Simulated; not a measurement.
# Collinear magnetic orders of Eu2O3, part 2 of 2

Aim: find out whether Eu2O3 carries moments, and which collinear order costs least.

Plane-wave spin-polarised DFT; first run at PBEsol with U = 6 eV on Eu f; each input names its own settings.

So far. Step 3 (Run 2 (antiferro +−)): The run ends antiferromagnetic, with moments up to 5.87 μB, 0.217 meV an atom above the first run in free energy. Step 4 (Start 3: antiferro q=(0,1/2,1/2) +−+−): The run ends antiferromagnetic, with moments up to 5.87 μB, 0.710 meV an atom above the first run in free energy.

## Step 5: Run 4 (antiferro q=(0,0,1/2) +−−+)

Level of this step: PBEsol with U = 6 eV on Eu f; plane-wave spin-polarised DFT, collinear, default PAW files, self-consistent single point.

A self-consistent run from these starting moments shows which magnetic state they lead to.

This order needs a doubled cell of 10 atoms.

This run holds the same structure in another cell (b 7.577 → 3.788 Å, c 6.945 → 11.642 Å, α 56.9 → 90.0°, β 105.8 → 90.0°).

input.yaml reads:

```yaml
crystal:
  lattice:
    - [3.7882997899, 0.0, 0.0]
    - [-1.8941498949, 3.2807638552, 0.0]
    - [0.0, 0.0, 11.64167422]
  atoms:
    - { symbol: Eu, position: [0.66666667, 0.33333333, 0.378777955], spin: 7.0 }
    - { symbol: Eu, position: [0.66666667, 0.33333333, 0.878777955], spin: -7.0 }
    - { symbol: Eu, position: [0.33333333, 0.66666667, 0.121222045], spin: -7.0 }
    - { symbol: Eu, position: [0.33333333, 0.66666667, 0.621222045], spin: 7.0 }
    - { symbol: O, position: [0.0, 0.0, 0.0] }
    - { symbol: O, position: [0.0, 0.0, 0.5] }
    - { symbol: O, position: [0.66666667, 0.33333333, 0.174448215] }
    - { symbol: O, position: [0.66666667, 0.33333333, 0.674448215] }
    - { symbol: O, position: [0.33333333, 0.66666667, 0.325551785] }
    - { symbol: O, position: [0.33333333, 0.66666667, 0.825551785] }
magnetization:
  spin_polarized: true
kpoints:
  mp_grid: { grid: [8, 8, 3] }
hamiltonian:
  xc: pbesol
  hubbard:
    sites: [{ species: Eu, l: f, u_eff: 6.0 }]
    projectors: ortho-atomic
scf:
  occupations: { method: fermi_dirac, width: 0.05 }
  lower_state_search: "off"
checkpoint:
  write: ground.run
  compress: false
  write_wavefunctions: false
  write_every: 100000
```

The run is started by

```sh
$ dft run input.yaml --threads 4 --pin off --max-ram 8192MiB --backend cpu --events-out ev --progress --plain --runs-dir out
```

Numbers of over 12 decimals in the logs are rounded to 6 here.

What it wrote:

```text
[...]
Crystal: 10 atoms, lattice volume = 144.689 Å³
Basis set: ecut = 420 eV, 2859 PW (Γ)
Bands: 80, of which v1, the nominal top of the filled ones, is band 52 counted from 1 (51 counted from 0)
Symmetry: 12 space group operations
[...]
k-points: 25 of 192
[...]
Starting moments: Σ|m| = 28 μB on 4 of 10 sites
[...]
Free energy (F): -38033.790649 eV
[...]
Internal energy: -38033.790649 eV  (E = F + TS)
E sigma→0 (E₀):  -38033.790649 eV
Entropy (-TS):   -0.000000 eV (-0.000 meV/atom)
Fermi energy:    12.021600 eV
[...]
Occupation matrices written to <dir>
[key lines of the parts left out:]
SCF converged after 25 iterations
Magnetization: 0.0000 μB (52.0000 up, 52.0000 down)
```

The job ended after 12 s (4 threads of Arm Neoverse V1, shared host; peak memory 0.89 GiB; 45 s of CPU time).

The run ends antiferromagnetic, with moments up to 5.87 μB, 0.159 meV an atom below the first run in free energy.

## Step 6: Run 5 (antiferro q=(0,1/2,0) +−+−)

The cell is doubled to 10 atoms to hold this order.

This run holds the same structure in another cell (b 3.788 → 7.577 Å, c 11.642 → 5.821 Å).

input.yaml, the sections that differ from step 5:

```yaml
crystal:
  lattice:
    - [3.7882997899, 0.0, 0.0]
    - [-3.7882997898, 6.5615277104, 0.0]
    - [0.0, 0.0, 5.82083711]
  atoms:
    - { symbol: Eu, position: [0.66666667, 0.166666665, 0.75755591], spin: 7.0 }
    - { symbol: Eu, position: [0.66666667, 0.666666665, 0.75755591], spin: -7.0 }
    - { symbol: Eu, position: [0.33333333, 0.333333335, 0.24244409], spin: 7.0 }
    - { symbol: Eu, position: [0.33333333, 0.833333335, 0.24244409], spin: -7.0 }
    - { symbol: O, position: [0.0, 0.0, 0.0] }
    - { symbol: O, position: [0.0, 0.5, 0.0] }
    - { symbol: O, position: [0.66666667, 0.166666665, 0.34889643] }
    - { symbol: O, position: [0.66666667, 0.666666665, 0.34889643] }
    - { symbol: O, position: [0.33333333, 0.333333335, 0.65110357] }
    - { symbol: O, position: [0.33333333, 0.833333335, 0.65110357] }
kpoints:
  mp_grid: { grid: [8, 4, 6] }
# magnetization, hamiltonian, scf, checkpoint: as in step 5
```

What it wrote:

```text
[...]
Crystal: 10 atoms, lattice volume = 144.689 Å³
Basis set: ecut = 420 eV, 2819 PW (Γ)
Bands: 80, of which v1, the nominal top of the filled ones, is band 52 counted from 1 (51 counted from 0)
Symmetry: 4 space group operations
[...]
k-points: 66 of 192
[...]
Starting moments: Σ|m| = 28 μB on 4 of 10 sites
[...]
Free energy (F): -38033.786202 eV
[...]
Internal energy: -38033.786202 eV  (E = F + TS)
E sigma→0 (E₀):  -38033.786202 eV
Entropy (-TS):   -0.000000 eV (-0.000 meV/atom)
Fermi energy:    12.033858 eV
[...]
Occupation matrices written to <dir>
[key lines of the parts left out:]
SCF converged after 30 iterations
Magnetization: 0.0000 μB (52.0000 up, 52.0000 down)
```

Run time: 43 s. Hardware: 4 threads; peak memory 1.5 GiB.

The run ends antiferromagnetic, with moments up to 5.87 μB, 0.286 meV an atom above the first run in free energy.

## Step 7: Energies of the orders

Lowest of the starts tried; no proof of the ground state. Ranking, by row:

| typed order | final state | order kept | energy over the lowest (meV an atom) | energy (meV a magnetic atom) | largest moment (μB) | net moment (μB a cell) | atoms |
| --- | --- | --- | --- | --- | --- | --- | --- |
| antiferro q=(0,0,1/2) +--+ | antiferromagnetic | yes | 0 | 0 | 5.871 | 0 | 10 |
| ferro ++ | ferromagnetic | yes | 0.159 | 0.396 | 5.871 | 12 | 5 |
| antiferro +- | antiferromagnetic | yes | 0.375 | 0.938 | 5.87 | 0 | 5 |
| antiferro q=(0,1/2,0) +-+- | antiferromagnetic | yes | 0.445 | 1.112 | 5.871 | 0 | 10 |
| antiferro q=(0,1/2,1/2) +-+- | antiferromagnetic | yes | 0.868 | 2.171 | 5.869 | 0 | 10 |

## Step 8: Against a Heisenberg model

Couplings from a run on the lowest state (constrained moments), the nearest shells, then any above a tenth of the largest J:

```
 pair  distance (Å)  mean J (meV)  range within the shell (meV)
Eu–Eu          3.57         0.315                             0
Eu–Eu          3.71       -0.0839                             0
Eu–Eu          3.79         0.136                             0
Eu–Eu          5.21       -0.0907                             0
Eu–Eu          5.30       0.00188                             0
Eu–Eu          5.82       0.00689                             0
Eu–Eu          6.44      -0.00802                             0
Eu–Eu          6.52        8.2e-4                             0
```

With E = −Σ J e·e over ordered pairs, summed pair by pair out to 9.25 Å, the orders cost (meV a magnetic atom):

| typed order | self-consistent | from the couplings |
| --- | --- | --- |
| antiferro q=(0,0,1/2) +--+ | 0.0 | 0.0 |
| ferro ++ | 0.4 | 0.4 |
| antiferro +- | 0.9 | 1.2 |
| antiferro q=(0,1/2,0) +-+- | 1.1 | 1.4 |
| antiferro q=(0,1/2,1/2) +-+- | 2.2 | 2.6 |

## Step 9: Summary of results

| Item | Value |
| --- | --- |
| lowest state found | antiferromagnetic (typed antiferro q=(0,0,1/2) +−−+) |
| largest site moment in that state | 5.87 μB |
| net moment a cell in that state | 0 μB |
| next state | ferromagnetic, 0.396 meV a magnetic atom higher |

Of the runs that finished, the antiferromagnetic state from the start «antiferro q=(0,0,1/2) +−−+» lies lowest, with moments up to 5.87 μB, 0.40 meV a magnetic atom below the next, a ferromagnetic state. The two lowest states lie so close that the mesh, the functional or spin–orbit coupling could swap them. The moments on Eu change by no more than 1 % between the orders, so they keep their size. The couplings rank the orders as the self-consistent runs do; the largest miss is 0.423 meV, on an order at 2.17 meV.

Caveats: The k meshes of the cells are not all equivalent, which blurs small differences. Only 5 distinct end states were reached, which is no proof of the ground state: further patterns and wavevectors are not in the ranking. The cell is a computed entry of a database, at its computed volume; whether it is the phase that this substance takes at low temperature was not checked, so the results belong to this structure alone. The program's own search for lower states was off in the run that this rests on. Open f shells have many stationary orbital fillings and no spin–orbit coupling acts here, so the state need not be the lowest and spin-only moments miss the orbital part.

[Logs and program files are shortened in this print: banners, set-up blocks, solver, clock and traceback lines can be left out without a mark of their own.]

[Logs are printed without paths, hosts, clocks, repeated set-up lines and the standing remarks that a program may print on its own settings, such as how far it seeks lower states.]

[Hosts, paths, dates, database ids (printed as entryN), source tags and the programs' standing remarks are cut or masked in the printed files.]

[Where a cell is said to come from a database of computed structures, the database is the Materials Project.]
